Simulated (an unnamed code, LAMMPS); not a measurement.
# Amorphous Hg22Cd11S33 (66 atoms): cheaper and dearer calculations compared

Aim: see how far forces, energy and pressure of amorphous Hg22Cd11S33 (66 atoms) move when the settings change, and what each change costs. A setting counts as converged where the r.m.s. difference of forces stays under 1 % of the r.m.s. force.

Method: Kohn-Sham DFT, PBE, PAW (set soft_2), plane waves, in the unnamed code.

### 1. The structure

The cell holds 66 atoms: 22 Hg, 11 Cd and 33 S. Its edges and angles: a = 12.107 Å, b = 12.107 Å, c = 12.107 Å, α = 90.0°, β = 90.0°, γ = 90.0°. 66 atoms (22 Hg, 11 Cd, 33 S) placed at random at 6.28 g/cm³, melted at 2500 K for 10 ps at fixed volume with the Stillinger-Weber II-VI potential (Zhou et al., Phys. Rev. B 88, 085309 (2013)). Quenched from 2500 K to 300 K at 5 K/ps and fixed volume, annealed at 1000 K for 50 ps, held 5 ps.

Before any run, some limits are plain. The quench rate of 5 K/ps is orders of magnitude faster than experiment, which tends to freeze in extra defects. The starting topology of bonds comes from the classical model, and needn't be the one that DFT or experiment would give. Only the Γ point is sampled, in a cell whose shortest periodic width is 12 Å. Spin–orbit coupling is left out, which matters for the levels of the heavy elements.

### 2. Making the structure

A classical potential makes the cell.

This step: classical MD, Stillinger-Weber II-VI potential (Zhou et al., Phys. Rev. B 88, 085309 (2013)) (LAMMPS 22 Jul 2025 - Update 4).

File in.lmp:

```
# melt-quench of Hg22Cd11S33
units metal
atom_style atomic
boundary p p p
region box block 0 12.1072 0 12.1072 0 12.1072
create_box 3 box
mass 1 200.5920   # Hg
mass 2 112.4140   # Cd
mass 3 32.0600   # S
create_atoms 1 random 22 349250 NULL overlap 2.16 maxtry 2000
create_atoms 2 random 11 349257 NULL overlap 2.16 maxtry 2000
create_atoms 3 random 33 349264 NULL overlap 2.16 maxtry 2000
pair_style sw
pair_coeff * * CdTeZnSeHgS0.sw Hg Cd S
neigh_modify delay 0 every 1 check yes
thermo_style custom step time temp pe press density
thermo_modify norm yes
timestep 0.001
thermo 100
min_style cg
minimize 1e-4 1e-4 200 2000
reset_timestep 0
velocity all create 2500 349251 mom yes dist gaussian
fix lim all nve/limit 0.05
fix lan all langevin 2500 2500 0.1 349252 zero yes
thermo 500
run 1000 post no
unfix lim
unfix lan
thermo 1666
fix md all nvt temp 2500 2500 0.1
run 10000 post no
unfix md
thermo 44000
# [... 12 lines left out ...]
fix md all nvt temp 1000 300 0.1
run 10000 post no
unfix md
thermo 2500
fix md all nvt temp 300 300 0.1
run 5000 post no
unfix md
write_dump all custom glass.dump id type xs ys zs modify sort id
```

Run with:

```sh
lmp -in in.lmp -log none -nocite
```

Numbers of over 12 decimals in the logs are rounded to 6 here.

The log of the run:

```text
LAMMPS (22 Jul 2025 - Update 4)
Created orthogonal box = (0 0 0) to (12.1072 12.1072 12.1072)
Created 22 atoms
Created 11 atoms
Created 33 atoms
   Step          Time           Temp          PotEng         Press         Density
         0   0              0              0.61551121     461773.21      6.2759915
       100   0.1            0             -1.8462194      3461.9059      6.2759915
       107   0.107          0             -1.8477803      2777.3286      6.2759915
Minimization stats:
  Stopping criterion = energy tolerance
  Energy initial, next-to-last, final =
[... 39 lines left out ...]
[... 8 lines left out ...]
   Step          Time           Temp          PotEng         Press         Density
[... 4 lines left out ...]
   Step          Time           Temp          PotEng         Press         Density
    516000   516            321.7173      -1.9756693      123.36247      6.2759915
    517500   517.5          446.87494     -1.9818218     -3063.4468      6.2759915
    520000   520            294.22139     -1.981397      -1076.1459      6.2759915
    521000   521            234.16931     -1.9898101      1836.8028      6.2759915
```

### 3. Plane-wave single point

This run is the reference for what follows, at a cutoff of 420 eV.

File input.yaml:

```yaml
crystal:
  lattice:
    - [12.1072, 0.0, 0.0]
    - [0.0, 12.1072, 0.0]
    - [0.0, 0.0, 12.1072]
  atoms:
    - { symbol: Hg, position: [0.45463, 0.24717, 0.7971] }
    - { symbol: Hg, position: [0.17456, 0.85924, 0.56351] }
    - { symbol: Hg, position: [0.03837, 0.97847, 0.3462] }
    - { symbol: Hg, position: [0.83236, 0.86807, 0.99939] }
    - { symbol: Hg, position: [0.35953, 0.13353, 0.07696] }
    - { symbol: Hg, position: [0.04118, 0.51822, 0.17556] }
    - { symbol: Hg, position: [0.30316, 0.48699, 0.34194] }
    - { symbol: Hg, position: [0.09268, 0.03369, 0.99625] }
    - { symbol: Hg, position: [0.88042, 0.73261, 0.23864] }
    - { symbol: Hg, position: [0.23439, 0.48338, 0.66676] }
    - { symbol: Hg, position: [0.58449, 0.69703, 0.23883] }
    - { symbol: Hg, position: [0.59435, 0.99628, 0.09668] }
    - { symbol: Hg, position: [0.71563, 0.53829, 0.41176] }
    - { symbol: Hg, position: [0.9295, 0.66258, 0.57713] }
    - { symbol: Hg, position: [0.2093, 0.15724, 0.56972] }
    - { symbol: Hg, position: [0.41185, 0.00353, 0.30035] }
    - { symbol: Hg, position: [0.92301, 0.9902, 0.67787] }
    - { symbol: Hg, position: [0.84918, 0.18737, 0.12493] }
    - { symbol: Hg, position: [0.16439, 0.22446, 0.26594] }
    - { symbol: Hg, position: [0.5398, 0.24795, 0.50294] }
    - { symbol: Hg, position: [0.75855, 0.56723, 0.03694] }
    - { symbol: Hg, position: [0.25311, 0.79588, 0.13903] }
    - { symbol: Cd, position: [0.88311, 0.26005, 0.44241] }
    - { symbol: Cd, position: [0.72543, 0.4481, 0.71877] }
    - { symbol: Cd, position: [0.12188, 0.70392, 0.86587] }
    - { symbol: Cd, position: [0.35782, 0.75698, 0.50646] }
    - { symbol: Cd, position: [0.70593, 0.96012, 0.41757] }
    - { symbol: Cd, position: [0.35447, 0.93068, 0.79814] }
    - { symbol: Cd, position: [0.65044, 0.80213, 0.70547] }
    - { symbol: Cd, position: [0.51608, 0.37236, 0.17372] }
    - { symbol: Cd, position: [0.88402, 0.22883, 0.91937] }
    - { symbol: Cd, position: [0.19991, 0.37494, 0.95423] }
    - { symbol: Cd, position: [0.45025, 0.60087, 0.90262] }
    - { symbol: S, position: [0.63942, 0.19131, 0.17535] }
    - { symbol: S, position: [0.40837, 0.08247, 0.49558] }
    - { symbol: S, position: [0.8079, 0.84135, 0.57651] }
    - { symbol: S, position: [0.7134, 0.87151, 0.23029] }
    - { symbol: S, position: [0.30498, 0.33781, 0.14801] }
    - { symbol: S, position: [0.07466, 0.33657, 0.63842] }
    - { symbol: S, position: [0.30654, 0.76102, 0.92555] }
    - { symbol: S, position: [0.17688, 0.01943, 0.73356] }
    - { symbol: S, position: [0.53857, 0.42684, 0.38871] }
    - { symbol: S, position: [0.47077, 0.06798, 0.90941] }
    - { symbol: S, position: [0.34616, 0.42577, 0.83449] }
    - { symbol: S, position: [0.57011, 0.59773, 0.72782] }
    - { symbol: S, position: [0.12976, 0.67775, 0.65891] }
    - { symbol: S, position: [0.70119, 0.16445, 0.4048] }
    - { symbol: S, position: [0.08661, 0.22804, 0.86603] }
    - { symbol: S, position: [0.40974, 0.79017, 0.30126] }
    - { symbol: S, position: [0.46793, 0.88252, 0.62981] }
    - { symbol: S, position: [0.79062, 0.10425, 0.77999] }
    - { symbol: S, position: [0.00748, 0.8847, 0.87051] }
    - { symbol: S, position: [0.84322, 0.43601, 0.89542] }
    - { symbol: S, position: [0.67075, 0.92386, 0.87774] }
    - { symbol: S, position: [0.92536, 0.99741, 0.14984] }
    - { symbol: S, position: [0.8615, 0.45532, 0.55823] }
    - { symbol: S, position: [0.99855, 0.10539, 0.52255] }
    - { symbol: S, position: [0.63034, 0.2588, 0.69345] }
    - { symbol: S, position: [0.8336, 0.5199, 0.22665] }
    - { symbol: S, position: [0.02726, 0.77664, 0.40098] }
    - { symbol: S, position: [0.56532, 0.55812, 0.07764] }
    - { symbol: S, position: [0.06217, 0.52656, 0.96362] }
    - { symbol: S, position: [0.96348, 0.29919, 0.25182] }
    - { symbol: S, position: [0.17796, 0.64123, 0.27369] }
    - { symbol: S, position: [0.20688, 0.01175, 0.1937] }
    - { symbol: S, position: [0.40135, 0.55402, 0.55366] }
kpoints:
  mp_grid: { grid: [1, 1, 1] }
hamiltonian:
  xc: pbe
scf:
  occupations: { method: fermi_dirac, width: 0.05 }
output:
  forces: true
  stress: true
  populations: intrinsic
  dos:
    method: { smearing: { sigma: 0.08 } }
    de: 0.1
    projected: { site_lists: { Cd: [Cd], Hg: [Hg], S: [S] } }
  eigenvalues: true
  write_density: true
  write_potential: true
  volumetric_format: npy
```

Run with:

```sh
dft run input.yaml --threads 4 --pin off --max-ram 8192MiB --backend cpu --events-out ev --progress --plain --runs-dir out
```

The log of the run:

```text
Engine: dft, aarch64-unknown-linux-gnu
Pseudopotentials: kind: paw
Pseudopotential: Hg, paw, valence charge 20, recommended cutoff 420 eV (normal), Hg.paw
Pseudopotential: Cd, paw, valence charge 20, recommended cutoff 420 eV (normal), Cd.paw
Pseudopotential: S, paw, valence charge 6, recommended cutoff 420 eV (normal), S.paw
[... 5 lines on functional and potentials left out ...]
Crystal: 66 atoms, lattice volume = 1774.725 Å³
Basis set: ecut = 420 eV, 34697 PW (Γ), exchange–correlation on 162×162×162 points (8 copies of the dense FFT grid, shifted against one another)
Bands: 515, of which v1, the nominal top of the filled ones, is band 429 counted from 1 (428 counted from 0)
Symmetry: 1 space group operations
Space group: P1 (ITA 1), of the structure as read, at distance tolerance 1.2e-4 Å
k-points: 1
[... 7 lines on functional and potentials left out ...]
Initial density: superposition of atomic densities (neutral atoms: chi_scale 0, normalization atom), corrected by the library's trained network
Initial wavefunctions: pseudopotential atomic-orbital guess
Functional: x = pbe(κ = 0.804, μ = 0.219515), c = pbe(β = 0.066725)
SCF iter   1: F=—  HF=-424461.420015 eV  |F-HF|=—  |Δ(HF+E_count)|=         —  Δρ=4.88e-3  dr2=2.04e0  ethr=1.77e-3  ⟨swp⟩=6.0  Hψ=1835  notcnv=0  defer=20
preconditioner: auto → LDOS  [insulator: Δε(μ)=0.129 eV  Ē_g=10.027 eV  σ=0.050 eV  W_gap=0.56  n_scr=436 (ndim 8)  ℏωp=21.5 eV  f_vac=0.128  D(μ)=19.40/eV (n_scr^D=80)  ε∞_Penn≈5.6  β→1.0]
SCF iter   2: F=—  HF=-424461.302150 eV  |F-HF|=—  |Δ(HF+E_count)|=   1.18e-1  Δρ=3.15e-3  dr2=7.84e-1  ethr=2.38e-4  ⟨swp⟩=2.0  Hψ=878  notcnv=0  defer=65
SCF iter   3: F=—  HF=-424461.228957 eV  |F-HF|=—  |Δ(HF+E_count)|=   7.32e-2  Δρ=1.20e-3  dr2=1.01e-1  ethr=9.14e-5  ⟨swp⟩=2.0  Hψ=735  notcnv=0  defer=65
SCF iter   4: F=—  HF=-424461.219588 eV  |F-HF|=—  |Δ(HF+E_count)|=   9.37e-3  Δρ=4.54e-4  dr2=1.17e-2  ethr=1.18e-5  ⟨swp⟩=2.0  Hψ=713  notcnv=0  defer=65
SCF iter   5: F=—  HF=-424461.218568 eV  |F-HF|=—  |Δ(HF+E_count)|=   1.02e-3  Δρ=2.14e-4  dr2=2.11e-3  ethr=1.37e-6  ⟨swp⟩=2.0  Hψ=548  notcnv=0  defer=65
SCF iter   6: F=—  HF=-424461.218262 eV  |F-HF|=—  |Δ(HF+E_count)|=   3.06e-4  Δρ=1.16e-4  dr2=6.60e-4  ethr=2.46e-7  ⟨swp⟩=2.0  Hψ=713  notcnv=0  defer=65
SCF iter   7: F=—  HF=-424461.218526 eV  |F-HF|=—  |Δ(HF+E_count)|=   2.64e-4  Δρ=6.13e-5  dr2=1.68e-4  ethr=7.69e-8  ⟨swp⟩=2.0  Hψ=723  notcnv=0  defer=65
SCF iter   8: F=—  HF=-424461.218642 eV  |F-HF|=—  |Δ(HF+E_count)|=   1.17e-4  Δρ=2.87e-5  dr2=3.77e-5  ethr=1.95e-8  ⟨swp⟩=2.0  Hψ=723  notcnv=0  defer=65
SCF iter   9: F=—  HF=-424461.224370 eV  |F-HF|=—  |Δ(HF+E_count)|=   5.73e-3  Δρ=1.48e-5  dr2=9.82e-6  ethr=4.39e-9  ⟨swp⟩=2.0  Hψ=633  notcnv=0  defer=65
SCF iter  10: F=—  HF=-424461.224369 eV  |F-HF|=—  |Δ(HF+E_count)|=   1.08e-6  Δρ=7.53e-6  dr2=2.62e-6  ethr=1.14e-9  ⟨swp⟩=2.0  Hψ=550  notcnv=0  defer=65
SCF iter  11: F=—  HF=-424461.224368 eV  |F-HF|=—  |Δ(HF+E_count)|=   2.75e-7  Δρ=3.82e-6  dr2=6.60e-7  ethr=3.06e-10  ⟨swp⟩=2.0  Hψ=550  notcnv=0  defer=65
SCF iter  12: F=—  HF=-424461.224368 eV  |F-HF|=—  |Δ(HF+E_count)|=   7.21e-8  Δρ=2.04e-6  dr2=1.76e-7  ethr=7.69e-11  ⟨swp⟩=2.0  Hψ=715  notcnv=0  defer=65
SCF iter  13: F=-424461.224368 eV  HF=-424461.224368 eV  |F-HF|=5.71e-8  |Δ(HF+E_count)|=   1.63e-8  Δρ=1.26e-6  dr2=6.88e-8  ethr=1.17e-11  ⟨swp⟩=14.0  Hψ=3626  notcnv=0
SCF 1 converged in 13 iterations: F = -424461.224368 eV  dr2 = 6.88e-8
  greatest PAW one-centre occupation: 1.000 electrons in one spin orbital (limit 2), on the Hg atom at site 17 (counted from 0), in its partial waves of l = 0
SCF converged after 13 iterations
Free energy (F): -424461.224368 eV
Harris-Foulkes:  -424461.224368 eV  (|F-HF|=5.71e-8)
Internal energy: -424460.964690 eV  (E = F + TS)
E sigma→0 (E₀):  -424461.094529 eV
Entropy (-TS):   -0.259678 eV (-3.935 meV/atom)
Fermi energy:    7.307984 eV
--- Per-component energies (eV) ---
  E_band       = -17203.865569
  E_kinetic    = 22283.851825
  E_local      = -128080.448645  (includes V_loc(G=0)·N_el)
  E_nonlocal   = 2930.177509
  E_hartree    = 56250.994207
  E_xc         = -9953.545453
  E_vxc        = -11033.184058  (∫ρ·V_xc dr)
  E_paw        = -283501.632139  (= ΣΔE_a)
  E_vpaw       = -15806.273067  (= ΣTr[D̂ρ^β])
  E_aug_tail   = 0.020742  (compensation charges beyond the density's cutoff)
  E_ewald      = -84390.382736
  E_smearing   = -0.259678  (= −TS)
  E_closure    = -0.000000  (closes the sum)
  Σ components = -424461.224368   (vs F -424461.224368, Δ=0.00e0)
--- Forces (eV/Å), atoms counted from 1 ---
  atom   1  Hg     0.17136279     0.37048318     0.29548886
  atom   2  Hg    -0.92287003     1.34375664     0.79520706
  atom   3  Hg    -0.42177428     0.29743963     0.34140163
  atom   4  Hg     0.23660221     0.07213687    -0.58293825
  atom   5  Hg     0.01969926     0.14255853    -0.61148326
  atom   6  Hg     0.23841649     0.13262593    -0.35681800
  atom   7  Hg     0.64668442     0.40774980     0.59714382
  atom   8  Hg    -0.14918042     0.67253937    -0.34582858
  atom   9  Hg     0.22700436     0.09810669     0.56577335
  atom  10  Hg    -0.66646090    -0.45948099    -0.82738641
  atom  11  Hg    -0.04309992     0.02442014    -0.03277372
  atom  12  Hg     0.03237971     0.23039672    -0.27263546
  atom  13  Hg     0.12427577    -0.48374080     0.39466509
  atom  14  Hg     0.21533405    -0.24543590    -0.12042578
[...]
atom  65  S      0.36501590     0.04516299    -0.11979162
  atom  66  S     -0.67645550     0.19013915    -0.34187749
  max |Σ_I F_I| component: 2.23e-5 eV/Å
--- Stress (GPa, compression-positive) ---
        1.827387      -0.191218      -0.584692
       -0.191218      -0.066693       0.081931
       -0.584692       0.081931       0.331335
  P = ⅓ Tr σ = 0.6973 GPa (6.973 kbar)
--- Band table (eV) ---
  k-point 0: bands = ["-107.6358", "-107.6103", "-107.5966", "-107.5541", [... 499 levels ...], "13.2107", "13.2830", "13.3266", "13.3759", "13.3933", "13.4287", "13.4461", "13.5006", "13.5617", "13.5950", "13.6673", "13.6996"]
--- intrinsic populations: 66 sites ---
  site symbol       q [e]
     0     Hg     19.0228
     1     Hg     19.2960
     2     Hg     19.0663
[...]
65      S      6.8425
  spilling = -0.000000 (of n_electrons = 858.000000)
```

Elapsed: 3.3 min, on 4 threads of Arm Neoverse N1, shared host; peak memory 2.6 GiB.

In the SCF lines HF is the Harris–Foulkes energy and dr2 the Hartree energy of the density residual, in eV; the loop may stop once dr2 is under the threshold and the program's other checks hold. Hψ counts applications of the Hamiltonian.

Read from the output:

```yaml
free_energy: -424461.2244 eV
free_energy_per_atom: -6431.2307 eV/atom
scf_cycles: 13
pressure: 0.6973 GPa
r_m_s_force_component: 0.5153 eV/Å
longest_force: 1.94 eV/Å
fermi_energy: 7.308 eV
levels_partly_filled_by_over_2_per_cent: 6
```

The r.m.s. force component of 0.52 eV/Å and the pressure of 0.70 GPa set the scale for the differences below.

### 4. Functional BLYP

BLYP pairs Becke exchange with LYP correlation, a common choice for molecules and liquids; it tends to underbind solids.

This step: Kohn-Sham DFT, BLYP, PAW (set soft_2), plane waves (unnamed code).

input.yaml, the sections that differ from step 3:

```yaml
hamiltonian:
  xc: blyp
output:
  forces: true
  stress: true
  populations: true
  dos:
    method: { smearing: { sigma: 0.08 } }
    de: 0.1
    projected: { site_lists: { Cd: [Cd], Hg: [Hg], S: [S] } }
  eigenvalues: true
# crystal, kpoints, scf: as in step 3
```

The log of the run:

```text
[...]
Crystal: 66 atoms, lattice volume = 1774.725 Å³
Basis set: ecut = 420 eV, 34697 PW (Γ), exchange–correlation on 162×162×162 points (8 copies of the dense FFT grid, shifted against one another)
Bands: 515, of which v1, the nominal top of the filled ones, is band 429 counted from 1 (428 counted from 0)
Symmetry: 1 space group operations
[...]
k-points: 1
[...]
SCF iter   1: F=—  HF=-425387.505257 eV  |F-HF|=—  |Δ(HF+E_count)|=         —  Δρ=7.88e-3  dr2=3.28e0  ethr=1.77e-3  ⟨swp⟩=6.0  Hψ=1833  notcnv=0  defer=21
[...]
SCF iter  12: F=—  HF=-425387.037375 eV  |F-HF|=—  |Δ(HF+E_count)|=   1.42e-7  Δρ=2.45e-6  dr2=2.43e-7  ethr=1.34e-10  ⟨swp⟩=2.0  Hψ=618  notcnv=0  defer=65
SCF iter  13: F=-425387.037375 eV  HF=-425387.037375 eV  |F-HF|=7.35e-8  |Δ(HF+E_count)|=   2.48e-8  Δρ=1.39e-6  dr2=8.84e-8  ethr=1.17e-11  ⟨swp⟩=10.0  Hψ=2228  notcnv=0
SCF 1 converged in 13 iterations: F = -425387.037375 eV  dr2 = 8.84e-8
[...]
SCF converged after 13 iterations
Free energy (F): -425387.037375 eV
[...]
Internal energy: -425386.771567 eV  (E = F + TS)
E sigma→0 (E₀):  -425386.904471 eV
Entropy (-TS):   -0.265808 eV (-4.027 meV/atom)
Fermi energy:    7.651433 eV
[...]
Σ components = -425387.037375   (vs F -425387.037375, Δ=0.00e0)
--- Forces (eV/Å), atoms counted from 1 ---
  atom   1  Hg     0.05969443     0.35530314     0.29355652
  atom   2  Hg    -0.85491657     1.45637538     0.66908905
  atom   3  Hg    -0.40606660     0.37561681     0.32742296
  atom   4  Hg     0.22842760    -0.19028508    -0.56026984
[...]
atom  66  S     -0.49620889     0.18652867    -0.33098666
  max |Σ_I F_I| component: 1.90e-5 eV/Å
--- Stress (GPa, compression-positive) ---
        5.321272      -0.212523      -0.585178
       -0.212523       3.367898       0.129633
       -0.585178       0.129633       3.676627
  P = ⅓ Tr σ = 4.1219 GPa (41.219 kbar)
--- Band table (eV) ---
[...]
--- Löwdin populations: 66 sites ---
  site symbol       q [e]
     0     Hg     19.0059
     1     Hg     19.2655
     2     Hg     19.0473
[...]
65      S      6.6688
  spilling = 0.007642 (of n_electrons = 858.000000)
```

Run time: 3 min. Hardware: 4 threads; peak memory 2.6 GiB.

Forces differ from the reference by 85 meV/Å r.m.s., 17 % of their size; the pressure by +3.4 GPa.

(Continued in part 2 of 3.)

[Logs are printed without paths, hosts, clocks, repeated set-up lines and the standing remarks that a program may print on its own settings, such as how far it seeks lower states.]

[Hosts, paths, dates, database ids (printed as entryN), source tags and the programs' standing remarks are cut or masked in the printed files.]
